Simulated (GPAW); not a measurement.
# Energy-loss spectra of Si2Mo at finite momentum

What would EELS show for Si2Mo at finite q? The cell comes from an older database entry, whose edges can differ from later determinations, mostly by under a per cent.

Method: DFT, PBE, plane-wave PAW (GPAW data sets), scalar-relativistic, RPA, finite momentum transfer, in GPAW 26.7.0.

Report form: the programs' logs are mostly left out.

The database entry behind the starting cell is an old determination (1927), so it need not match the best structure at ambient conditions.

### 1. The structure

It takes space group I4/mmm (No. 139, tetragonal). Conventional cell: a = 3.200 Å, b = 3.200 Å, c = 7.861 Å, α = 90.00°, β = 90.00°, γ = 90.00°. Nearest to Mo lie 10 Si at 2.62 Å. Si has 5 Si at 2.61 to 2.63 Å and 5 Mo at 2.62 Å nearest. Farther neighbours are not listed.

Coordinates:

```cif
data_structure
_symmetry_space_group_name_H-M 'P 1'
_symmetry_Int_Tables_number 1
_cell_length_a 4.5353
_cell_length_b 4.5353
_cell_length_c 4.5353
_cell_angle_alpha 138.684
_cell_angle_beta 138.684
_cell_angle_gamma 59.857
_cell_volume 40.25
loop_
_atom_site_label
_atom_site_type_symbol
_atom_site_fract_x
_atom_site_fract_y
_atom_site_fract_z
_atom_site_occupancy
Mo1 Mo 0.00000 0.00000 0.00000 1
Si2 Si 0.66700 0.66700 0.00000 1
Si3 Si 0.33300 0.33300 0.00000 1
```

### 2. Ground state

First the ground state: is it a metal or has it a gap?

This step: DFT, PBE, plane-wave PAW (GPAW data sets), scalar-relativistic, ground state (GPAW 26.7.0).

gs.py reads:

```python
from ase import Atoms
from ase.dft.bandgap import bandgap
from gpaw import GPAW, PW, FermiDirac

atoms = Atoms(['Mo', 'Si', 'Si'],
              cell=[[-1.60000000, 1.60000000, 3.93050000],
                    [1.60000000, -1.60000000, 3.93050000],
                    [1.60000000, 1.60000000, -3.93050000]],
              scaled_positions=[[0.00000000, 0.00000000, 0.00000000],
                                [0.66700000, 0.66700000, 0.00000000],
                                [0.33300000, 0.33300000, 0.00000000]],
              pbc=[True, True, True])
atoms.calc = GPAW(mode=PW(400), xc='PBE', kpts={'size': (10, 10, 10), 'gamma': True},
                  occupations=FermiDirac(0.05), maxiter=150, txt='gs.txt')
print('energy (eV)', atoms.get_potential_energy())
print('Fermi level (eV)', atoms.calc.get_fermi_level())
print('valence electrons', atoms.calc.get_number_of_electrons())
print('gap (eV)', bandgap(atoms.calc, output=None)[0])
print('direct gap (eV)', bandgap(atoms.calc, direct=True, output=None)[0])
atoms.calc.write('gs.gpw')
```

The run is started by

```console
$ OMP_NUM_THREADS=1 python gs.py
```

It took 33 s on 1 thread of Arm Neoverse V2, shared host; peak memory 0.17 GiB.

Read-outs, printed or worked out from the files:

| Property | Result |
| --- | --- |
| energy | -23.48 eV |
| Fermi energy | 12.10 eV |
| electrons | 22 |

There are states at the Fermi level within the smearing, so the occupations stay smeared.

### 3. Bands for the response

At the fixed density, many empty bands are solved on the mesh of the response, since the spectrum sums over them.

This step: DFT, PBE, plane-wave PAW (GPAW data sets), scalar-relativistic, bands at fixed density (GPAW 26.7.0).

nscf.py reads:

```python
from ase.dft.bandgap import bandgap
from gpaw import GPAW, FermiDirac

calc = GPAW('gs.gpw').fixed_density(kpts={'size': (18, 18, 18), 'gamma': True}, nbands=39, convergence={'bands': 33},
                                    occupations=FermiDirac(0.05), txt='nscf.txt')
print('gap (eV)', bandgap(calc, output=None)[0])
print('direct gap (eV)', bandgap(calc, direct=True, output=None)[0])
print('top band over the Fermi level (eV)', min(calc.get_eigenvalues(kpt=k)[32] for k in range(len(calc.get_ibz_k_points()))) - calc.get_fermi_level())
calc.write('full.gpw', mode='all')
```

The run is started by

```console
$ OMP_NUM_THREADS=1 python nscf.py
```

Elapsed: 8.2 min, on 1 thread; peak memory 0.46 GiB.

### 4. Loss at finite momentum

At finite momentum transfer the loss function −Im 1/ε shows plasmons and single-particle transitions.

This step: DFT, PBE, plane-wave PAW (GPAW data sets), scalar-relativistic, RPA, finite momentum transfer (GPAW 26.7.0).

eels.py reads:

```python
import numpy as np
from gpaw.response.df import DielectricFunction

df = DielectricFunction('full.gpw', frequencies={'type': 'nonlinear', 'domega0': 0.03, 'omega2': 8},
                        ecut=80,
                        eta=0.1,
                        nbands=33,
                        txt='df.txt')
for i, q_c in enumerate([[0.0555555556, 0.0555555556, 0.0000000000], [0.1666666667, 0.1666666667, 0.0000000000], [0.3333333333, 0.3333333333, 0.0000000000], [0.5000000000, 0.5000000000, 0.0000000000], [0.7777777778, 0.7777777778, 0.0000000000], [1.0000000000, 1.0000000000, 0.0000000000]]):
    df.get_eels_spectrum(xc='RPA', q_c=np.array(q_c), filename=f'eels_{i}.csv')
```

The run is started by

```console
$ OMP_NUM_THREADS=1 python eels.py
```

Elapsed: 14 min, on 1 thread; peak memory 0.4 GiB.

Read-outs, printed or worked out from the files:

- centre of weight of the strongest loss peak in the window: 21.93 eV

The loss function −Im 1/ε(q,E) has structure finer than the step of the table below, so its rows give means over 2 eV, whole bins alone (the curve runs from 0 to 25.1 eV). Peaks (eV: height): q = 0.18 Å⁻¹ 22.0: 6.71; q = 0.53 Å⁻¹ 22.6: 5.08.

The momentum lies along (0.61, 0.61, 0.50); shown as far as the bands summed reach, 25 eV; sum at mesh points, not converged in k. The loss function −Im 1/ε(q,E) by energy loss; means over each step:

```tsv
energy loss (eV)	q = 0.18 Å⁻¹	q = 0.53 Å⁻¹	q = 1.07 Å⁻¹	q = 1.60 Å⁻¹	q = 2.49 Å⁻¹
2	0.0171	0.0174	0.0127	0.0135	0.0136
4	0.0368	0.0407	0.0480	0.0568	0.0501
6	0.0461	0.0611	0.0888	0.0886	0.0878
8	0.0588	0.0779	0.123	0.122	0.115
10	0.0832	0.110	0.150	0.178	0.136
12	0.124	0.153	0.215	0.214	0.169
14	0.178	0.203	0.281	0.304	0.225
16	0.265	0.289	0.353	0.405	0.264
18	0.594	0.599	0.564	0.512	0.297
20	2.52	1.72	0.977	0.635	0.339
22	5.94	4.33	1.42	0.735	0.375
24	2.53	3.48	2.25	0.884	0.449
```

### 5. Outcome

```json
{
  "centre of weight of the strongest loss peak in the window (loss at finite momentum, q = 0.18 per Å)": "21.9 eV"
}
```

At q = 0.18 Å⁻¹ the loss function has distinct maxima near 22.1 eV. Heights and fine structure depend on the k-mesh and the broadening typed. The window ends at 25 eV, and stronger loss can lie above it. 

[Machine, clock and banner lines and Python warnings are left out of the logs.]

[Logs are printed without paths, hosts, clocks, repeated set-up lines and the standing remarks that a program may print on its own settings, such as how far it seeks lower states.]

[Hosts, paths, dates, database ids (printed as entryN), source tags and the programs' standing remarks are cut or masked in the printed files.]
